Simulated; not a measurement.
# Si3N4 (P6_3/m): V_N (site 1), q = +1

One charge state (+1) of a vacancy in Si3N4 (P6_3/m), run in a cell of 126 host atoms with 1 N taken out.

Program: an electronic-structure code. Level of theory: plane-wave PAW DFT, PBEsol; relaxation and single points of a defect supercell at fixed charge in a uniform background. Results are calculated unless marked as measured.

## (1) Starting point

The cell holds 125 atoms: 54 Si and 71 N. Its edges and angles: a = 13.008 Å, b = 13.008 Å, c = 8.600 Å, α = 90.0°, β = 90.0°, γ = 120.0°. It derives from Si3N4 (space group P6_3/m). Nearest the centre at fractional (0.576, 0.453, 0.583): Si100 at 1.71 Å, Si59 at 1.71 Å, Si56 at 1.71 Å, N62 at 2.74 Å, N122 at 2.77 Å, N81 at 2.77 Å, N74 at 2.77 Å, N115 at 2.77 Å. The cell carries charge +1.

Known beforehand: the electronic dielectric constant, (4.29, 4.29, 4.37), and the static one, (8.29, 8.29, 8.25), from a response run on this crystal (DFPT, PBEsol) at that run's own cell.

The relaxed host is scaled by −1.5 % along all axes; the dielectric constants are those of the unstrained host.

The cell's shortest repeat is 8.6 Å.

## (2) Geometry, PBEsol

Random displacements of about 0.05 Å break the site symmetry at the start, so that the relaxation can reach a distorted minimum if there is one. Forces are taken at one point at (¼, ¼, ¼). The cell holds 1 electron fewer than the neutral one, with a uniform background that keeps it neutral on the whole.

Input file qp1.relax/input.yaml:

```yaml
crystal:
  lattice:
    - [11.26513559, 6.50392907, 0.0]
    - [-11.26513559, 6.50392907, 0.0]
    - [0.0, 0.0, 2.86660194]
  atoms:
    - { symbol: Si, position: [0.01950046, 0.80655545, 0.75] }
    - { symbol: Si, position: [0.3528338, 0.47322211, 0.75] }
    - { symbol: Si, position: [0.68616713, 0.13988878, 0.75] }
    - { symbol: Si, position: [0.21294502, 0.01950046, 0.25] }
    - { symbol: Si, position: [0.54627835, 0.68616713, 0.25] }
    - { symbol: Si, position: [0.87961168, 0.3528338, 0.25] }
    - { symbol: Si, position: [0.13988878, 0.45372165, 0.25] }
    - { symbol: Si, position: [0.47322211, 0.12038832, 0.25] }
    - { symbol: Si, position: [0.80655545, 0.78705498, 0.25] }
    - { symbol: Si, position: [0.19344455, 0.21294502, 0.75] }
    - { symbol: Si, position: [0.52677789, 0.87961168, 0.75] }
    - { symbol: Si, position: [0.86011122, 0.54627835, 0.75] }
    - { symbol: Si, position: [0.12038832, 0.6471662, 0.75] }
    - { symbol: Si, position: [0.45372165, 0.31383287, 0.75] }
    - { symbol: Si, position: [0.78705498, 0.98049954, 0.75] }
    - { symbol: Si, position: [0.31383287, 0.86011122, 0.25] }
    - { symbol: Si, position: [0.6471662, 0.52677789, 0.25] }
    - { symbol: Si, position: [0.98049954, 0.19344455, 0.25] }
    - { symbol: "N", position: [0.0, 0.66666667, 0.75] }
    - { symbol: "N", position: [0.33333333, 0.33333333, 0.75] }
    - { symbol: "N", position: [0.66666667, 0.0, 0.75] }
    - { symbol: "N", position: [0.0, 0.33333333, 0.25] }
    - { symbol: "N", position: [0.33333333, 0.0, 0.25] }
    - { symbol: "N", position: [0.66666667, 0.66666667, 0.25] }
    - { symbol: "N", position: [0.21345843, 0.45653274, 0.75] }
    - { symbol: "N", position: [0.54679176, 0.12319941, 0.75] }
    - { symbol: "N", position: [0.8801251, 0.78986608, 0.75] }
    - { symbol: "N", position: [0.09025902, 0.8801251, 0.25] }
    - { symbol: "N", position: [0.42359235, 0.54679176, 0.25] }
    - { symbol: "N", position: [0.75692569, 0.21345843, 0.25] }
    - { symbol: "N", position: [0.12319941, 0.57640765, 0.25] }
    - { symbol: "N", position: [0.45653274, 0.24307431, 0.25] }
    - { symbol: "N", position: [0.78986608, 0.90974098, 0.25] }
    - { symbol: "N", position: [0.21013392, 0.09025902, 0.75] }
    - { symbol: "N", position: [0.54346726, 0.75692569, 0.75] }
    - { symbol: "N", position: [0.87680059, 0.42359235, 0.75] }
    - { symbol: "N", position: [0.1198749, 0.21013392, 0.25] }
    - { symbol: "N", position: [0.45320824, 0.87680059, 0.25] }
    - { symbol: "N", position: [0.78654157, 0.54346726, 0.25] }
    - { symbol: "N", position: [0.24307431, 0.78654157, 0.75] }
    - { symbol: "N", position: [0.57640765, 0.45320824, 0.75] }
    - { symbol: "N", position: [0.90974098, 0.1198749, 0.75] }
  supercell: [1, 1, 3]
  defects: [{ vacancy: 82 }]
total_charge: 1
basis:
  ecutwfc: 420
  xc_grid: 2
hamiltonian:
  xc: pbesol
  pseudopotentials: { kind: paw, paw: { folder: soft_1 }, xc_functional: pbe }
kpoints:
  mp_grid: { grid: [1, 1, 1], shift: [0.25, 0.25, 0.25] }
scf:
  occupations: { method: fixed }
  max_iter: 60
output:
  forces: true
  charged_corrections: { epsilon: [4.29, 4.29, 4.37], static_epsilon: [8.29, 8.29, 8.25] }
relax:
  f_tol: 0.02
  max_steps: 80
  random_displacement: { amplitude: 0.05, seed: 2988 }
checkpoint:
  write: "../qp1.relax.run"
  compress: false
  write_wavefunctions: true
  write_every: 100000
```

The run is started by

```bash
$ dft run input.yaml --threads 4 --pin off --max-ram 15073MiB --backend cpu --events-out ev --progress --plain --runs-dir out
```

Numbers of over 12 decimals in the logs are rounded to 6 here.

Log:

```text
[... repeated set-up lines and file paths are left out, and long positions are rounded to six places ...]
Engine: dft, aarch64-unknown-linux-gnu
Pseudopotentials: kind: paw
Pseudopotential: Si, paw, valence charge 4, recommended cutoff 420 eV (normal), soft_1/Si.paw
Pseudopotential: N, paw, valence charge 5, recommended cutoff 420 eV (normal), soft_1/N.paw
Functional definition: PBEsol
  exchange = pbesol_x
  correlation = pbesol_c
Crystal: 125 atoms, lattice volume = 1260.175 Å³
Basis set: ecut = 420 eV, 24581 PW (Γ), exchange–correlation on 180×180×120 points (8 copies of the dense FFT grid, shifted against one another)
Bands: 410, of which v1, the nominal top of the filled ones, is band 285 counted from 1 (284 counted from 0)
Symmetry: 1 space group operations
k-points: 1
Non-local potential: Si, projectors of the file, l = 0: 2, l = 1: 2, l = 2: 1
Non-local potential: N, projectors of the file, l = 0: 2, l = 1: 2, l = 2: 1
PAW form: soft (Blöchl's): semilocal exchange-correlation on the pseudo side does not see the compensation charge
PAW frozen core: Si, regenerated for the run's functional, and the local potential with it (the file was generated under x = pbe(κ = 0.804, μ = 0.219515), c = pbe(β = 0.066725))
PAW frozen core: N, regenerated for the run's functional, and the local potential with it (the file was generated under x = pbe(κ = 0.804, μ = 0.219515), c = pbe(β = 0.066725))
PAW one-centre angular grid: Si, 110 points (default); XC on 64 Gauss nodes
PAW one-centre angular grid: N, 110 points (default); XC on 64 Gauss nodes
Initial density: superposition of atomic densities (chi_scale 0.1, normalization cell, long waves kept (reshape's long-wave potential 0.19 eV rms))
Initial wavefunctions: pseudopotential atomic-orbital guess
Functional: x = pbesol(κ = 0.804, μ = 0.123457), c = pbesol(β = 0.046)
SCF iter   1: F=—  HF=-60689.711154 eV  |F-HF|=—  |Δ(HF+E_count)|=         —  Δρ=1.59e-1  dr2=3.28e2  ethr=3.10e-3  ⟨swp⟩=6.0  Hψ=1628  notcnv=0  defer=123
preconditioner: auto → Resta (q_TF=auto, 2.390 Å⁻¹)  ε∞=3.5  [insulator: Δε(μ)=3.995 eV  Ē_g=15.791 eV  n_scr=270 (ndim 8)  ℏωp=25.0 eV  f_vac=0.007  ε∞_Penn≈3.5]
SCF iter   2: F=—  HF=-60587.887785 eV  |F-HF|=—  |Δ(HF+E_count)|=    1.02e2  Δρ=5.03e-2  dr2=1.90e1  ethr=3.10e-3  ⟨swp⟩=4.0  Hψ=927  notcnv=0  defer=123
SCF iter   3: F=—  HF=-60584.024508 eV  |F-HF|=—  |Δ(HF+E_count)|=    3.86e0  Δρ=2.44e-2  dr2=4.18e0  ethr=3.10e-3  ⟨swp⟩=1.0  Hψ=291  notcnv=0  defer=123
SCF iter   4: F=—  HF=-60583.346908 eV  |F-HF|=—  |Δ(HF+E_count)|=   6.78e-1  Δρ=2.70e-3  dr2=9.56e-2  ethr=7.34e-4  ⟨swp⟩=3.0  Hψ=577  notcnv=0  defer=123
SCF iter   5: F=—  HF=-60583.370166 eV  |F-HF|=—  |Δ(HF+E_count)|=   2.33e-2  Δρ=1.42e-3  dr2=2.88e-2  ethr=1.68e-5  ⟨swp⟩=3.0  Hψ=577  notcnv=0  defer=123
SCF iter   6: F=—  HF=-60583.379450 eV  |F-HF|=—  |Δ(HF+E_count)|=   9.28e-3  Δρ=3.87e-4  dr2=2.26e-3  ethr=5.05e-6  ⟨swp⟩=2.0  Hψ=554  notcnv=0  defer=123
SCF iter   7: F=—  HF=-60583.380494 eV  |F-HF|=—  |Δ(HF+E_count)|=   1.04e-3  Δρ=1.41e-4  dr2=3.55e-4  ethr=3.97e-7  ⟨swp⟩=2.0  Hψ=622  notcnv=0  defer=123
SCF iter   8: F=—  HF=-60583.380974 eV  |F-HF|=—  |Δ(HF+E_count)|=   4.81e-4  Δρ=9.99e-5  dr2=1.30e-4  ethr=6.23e-8  ⟨swp⟩=2.0  Hψ=576  notcnv=0  defer=123
SCF iter   9: F=-60583.381000 eV  HF=-60583.380996 eV  |F-HF|=3.96e-6  |Δ(HF+E_count)|=   2.13e-5  Δρ=1.85e-5  dr2=4.65e-6  ethr=1.75e-9  ⟨swp⟩=3.0  Hψ=1488  notcnv=0
SCF 1 converged in 9 iterations: F = -60583.381000 eV  dr2 = 4.65e-6
  greatest PAW one-centre occupation: 0.803 electrons in one spin orbital (limit 2), on the N atom at site 60 (counted from 0), in its partial waves of l = 0
relax step   1: F+E_penalty+E_count = -60583.38099968 eV  Δ(F+E_penalty+E_count) = +0.000e0 eV  max|allowed force component| = 4.306e0 eV/Å  Δτ_max = 0.0000 Å  (9 SCF iters, dr2 threshold 1.00e-5 eV, accepted)
[... the SCF cycles and remarks between the steps are left out from here to the last step ...]
relax step   2: F+E_penalty+E_count = -60587.02866482 eV  Δ(F+E_penalty+E_count) = -3.648e0 eV  max|allowed force component| = 2.255e0 eV/Å  Δτ_max = 0.0577 Å  (5 SCF iters, dr2 threshold 1.00e-4 eV, accepted)
relax step   3: F+E_penalty+E_count = -60588.98085278 eV  Δ(F+E_penalty+E_count) = -1.952e0 eV  max|allowed force component| = 2.474e-1 eV/Å  Δτ_max = 0.0823 Å  (5 SCF iters, dr2 threshold 1.00e-4 eV, accepted)
relax step   4: F+E_penalty+E_count = -60588.97024335 eV  Δ(F+E_penalty+E_count) = +1.061e-2 eV  max|allowed force component| = 6.184e-1 eV/Å  Δτ_max = 0.0816 Å  (6 SCF iters, dr2 threshold 3.82e-6 eV, rejected (line search))
relax step   5: F+E_penalty+E_count = -60588.99744098 eV  Δ(F+E_penalty+E_count) = -1.659e-2 eV  max|allowed force component| = 1.414e-1 eV/Å  Δτ_max = 0.0223 Å  (7 SCF iters, accepted)
relax step   6: F+E_penalty+E_count = -60589.00335793 eV  Δ(F+E_penalty+E_count) = -5.917e-3 eV  max|allowed force component| = 1.812e-2 eV/Å  Δτ_max = 0.0108 Å  (6 SCF iters, dr2 threshold 1.25e-6 eV, accepted)
iter 1 solved again at ethr=4.18e-11 eV; its pass at ethr=3.10e-3 eV (dr2=2.38e-7 eV) is discarded
SCF iter   1: F=—  HF=-60589.003534 eV  |F-HF|=—  |Δ(HF+E_count)|=         —  Δρ=4.19e-6  dr2=2.38e-7  ethr=4.18e-11  ⟨swp⟩=1.0  Hψ=915  notcnv=0  defer=119
SCF iter   2: F=—  HF=-60589.003358 eV  |F-HF|=—  |Δ(HF+E_count)|=   1.76e-4  Δρ=1.86e-6  dr2=6.40e-8  ethr=1.75e-11  ⟨swp⟩=3.0  Hψ=1394  notcnv=0
SCF iter   3: F=-60589.003358 eV  HF=-60589.003358 eV  |F-HF|=1.18e-8  |Δ(HF+E_count)|=   2.29e-8  Δρ=9.74e-7  dr2=2.01e-8  ethr=1.12e-11  ⟨swp⟩=2.0  Hψ=1031  notcnv=0
SCF 7 converged in 3 iterations: F = -60589.003358 eV  dr2 = 2.01e-8
relax step   7: F+E_penalty+E_count = -60589.00335802 eV  Δ(F+E_penalty+E_count) = -8.378e-8 eV  max|allowed force component| = 1.825e-2 eV/Å  Δτ_max = 0.0000 Å  (3 SCF iters, accepted)
NSCF: frozen V_eff on 1 k-points
the band table was solved once a step of the walk had ended and its energy, with any forces and stress, was formed, with the checks that follow a solve (2157 applications of the Hamiltonian). They found nothing against the state; [...]
SCF converged after 3 iterations
Free energy (F): -60589.003358 eV
Harris-Foulkes:  -60589.003358 eV  (|F-HF|=1.18e-8)
Internal energy: -60589.003358 eV  (E = F + TS)
E sigma→0 (E₀):  -60589.003358 eV
Fermi energy:    8.392457 eV
--- Per-component energies (eV) ---
  E_band       = 693.632439
  E_kinetic    = 11937.641073
  E_local      = -17959.204087  (includes V_loc(G=0)·N_el)
  E_nonlocal   = 3667.789466
  E_hartree    = 6368.720283
  E_xc         = -7345.931358
  E_vxc        = -8095.463752  (∫ρ·V_xc dr)
  E_paw        = -35687.639095  (= ΣΔE_a)
  E_vpaw       = -1594.635514  (= ΣTr[D̂ρ^β])
  E_aug_tail   = 0.065880  (compensation charges beyond the density's cutoff)
  E_ewald      = -21574.144813
  E_core_change = 3.699294  (= ΣΔE_core)
  E_smearing   = -0.000000  (= −TS)
  E_closure    = 0.000000  (closes the sum)
  E_deformation_potential = 16.946138  (in the stress; not in F)
  Σ components = -60589.003358   (vs F -60589.003358, Δ=0.00e0)
--- Forces (eV/Å), atoms counted from 1 ---
  atom   1  Si    -0.00289846     0.00231511    -0.00094080
  atom   2  Si     0.00848701     0.00480323     0.00539960
  [... 53 atoms left out ...]
  atom  56  Si     0.00186970     0.00819806    -0.01287579
  [... 2 atoms left out ...]
  atom  59  Si    -0.00524772    -0.00540790     0.01720442
  [... 2 atoms left out ...]
  atom  62  N     -0.00073117    -0.00366824     0.00202574
  [... 3 atoms left out ...]
  atom  66  N     -0.00478210    -0.00136218    -0.00504203
  [... 7 atoms left out ...]
  atom  74  N      0.00454646    -0.00894110     0.00315344
  [... 6 atoms left out ...]
  atom  81  N      0.00258089     0.00323551     0.00488463
  [... 18 atoms left out ...]
  atom 100  Si    -0.00003814     0.00962967    -0.01323231
  [... 6 atoms left out ...]
  atom 107  N      0.00199301    -0.01170073     0.00416678
  [... 7 atoms left out ...]
  atom 115  N      0.00130527    -0.00478888    -0.00131843
  [... 6 atoms left out ...]
  atom 122  N      0.00035314     0.00318999    -0.00401279
  [... 3 atoms left out ...]
  max |Σ_I F_I| component: 1.12e-4 eV/Å
--- Charged-cell corrections in eV (Makov–Payne, q = +1.000 e, ε = [8.290, 8.290, 8.250]) ---
  F (periodic)     = -60589.003358  (uncorrected; the corrections below are reported, never added to it)
  E_corr1          = +0.221614  (monopole, q²α_M/2ε̄L, of the cell on which ε is isotropic)
  F Makov-Payne    = -60588.781744  (F + E_corr1; no measured alignment; for a localised charge, not one spread in a band: unchecked)
  no potential alignment in this run, which stands beside a crystal: run the host's input off dft write-host-input, and read the two finished runs by dft place-levels (neither reads a slab, a wire or a sheet, whose cell leaves a vacuum)
--- Band table (eV) ---
  k-point 0: bands = ["-9.6334", "-9.4742", "-9.4222", "-8.9819", [... 402 left out ...] "17.9353", "17.9490", "17.9746", "17.9911"]
--- Relaxed structure (7 steps of the walk, 6 accepted, 0 SCFs on fresh bases) ---
  F+E_penalty+E_count = -60589.00335802 eV   max|allowed force component| = 1.825e-2 eV/Å
  atoms:
    - { symbol: Si, position: [0.020633, 0.806953, 0.249891] }
    - { symbol: Si, position: [0.355133, 0.473866, 0.249372] }
    [... 53 atoms left out ...]
    - { symbol: Si, position: [0.454999, 0.313574, 0.583087] }
    [... 2 atoms left out ...]
    - { symbol: Si, position: [0.642682, 0.524505, 0.419296] }
    [... 2 atoms left out ...]
    - { symbol: N, position: [0.338729, 0.337593, 0.582977] }
    [... 3 atoms left out ...]
    - { symbol: N, position: [0.665186, 0.664965, 0.419899] }
    [... 7 atoms left out ...]
    - { symbol: N, position: [0.464704, 0.247490, 0.418026] }
    [... 6 atoms left out ...]
    - { symbol: N, position: [0.780251, 0.537671, 0.419265] }
    [... 18 atoms left out ...]
    - { symbol: Si, position: [0.642513, 0.524381, 0.746412] }
    [... 6 atoms left out ...]
    - { symbol: N, position: [0.665174, 0.664953, 0.745974] }
    [... 7 atoms left out ...]
    - { symbol: N, position: [0.464712, 0.247440, 0.748039] }
    [... 6 atoms left out ...]
    - { symbol: N, position: [0.780213, 0.537717, 0.746619] }
    [... 3 atoms left out ...]
```

The job ended after 2.6 min (4 threads of Arm Neoverse V2, shared host; peak memory 2.9 GiB).

Step by step:

```csv
step,energy less that of the first step (eV),largest force component (eV/Å)
1,0.0000,4.3060
2,-3.6477,2.2546
3,-5.5999,0.2474
4,-5.5892,0.6184
5,-5.6164,0.1414
6,-5.6224,0.0181
7,-5.6224,0.0182
```

Relaxation step 4 was tried and not accepted.

The atoms that moved most (Å, from the sites as typed, ahead of the random displacement, the mean shift of all atoms taken out):

```csv
atom,dx,dy,dz,length
N74,0.040,0.080,0.015,0.091
N115,0.041,0.079,-0.014,0.091
N122,-0.008,-0.081,-0.026,0.085
N81,-0.007,-0.081,0.026,0.085
Si100,-0.027,-0.048,-0.028,0.062
N62,0.011,0.061,0.000,0.062
Si59,-0.027,-0.046,0.026,0.059
N76,-0.005,0.052,0.000,0.052
```

The largest force component ends at 0.0182 eV/Å, within the tolerance of 0.02 eV/Å. The energy fell by 5.62 eV, counted from the randomly displaced start.

The atoms nearest to the centre after the run:

```csv
atom,distance (Å)
Si100,1.664
Si59,1.671
Si56,1.710
N62,2.678
N122,2.701
N81,2.705
N115,2.719
N74,2.721
N107,2.774
N66,2.778
```

[end of part 1 of 2]

[Logs are printed without paths, hosts, clocks, repeated set-up lines and the standing remarks that a program may print on its own settings, such as how far it seeks lower states.]

[Hosts, paths, dates, database ids (printed as entryN), source tags and the programs' standing remarks are cut or masked in the printed files.]

[A defect's name tells the site on which it was built; relaxed atoms can leave that site.]

[For some hosts the program warned that the k-mesh of the response run may be too coarse for force constants and the static dielectric constant; such warnings are not shown here.]
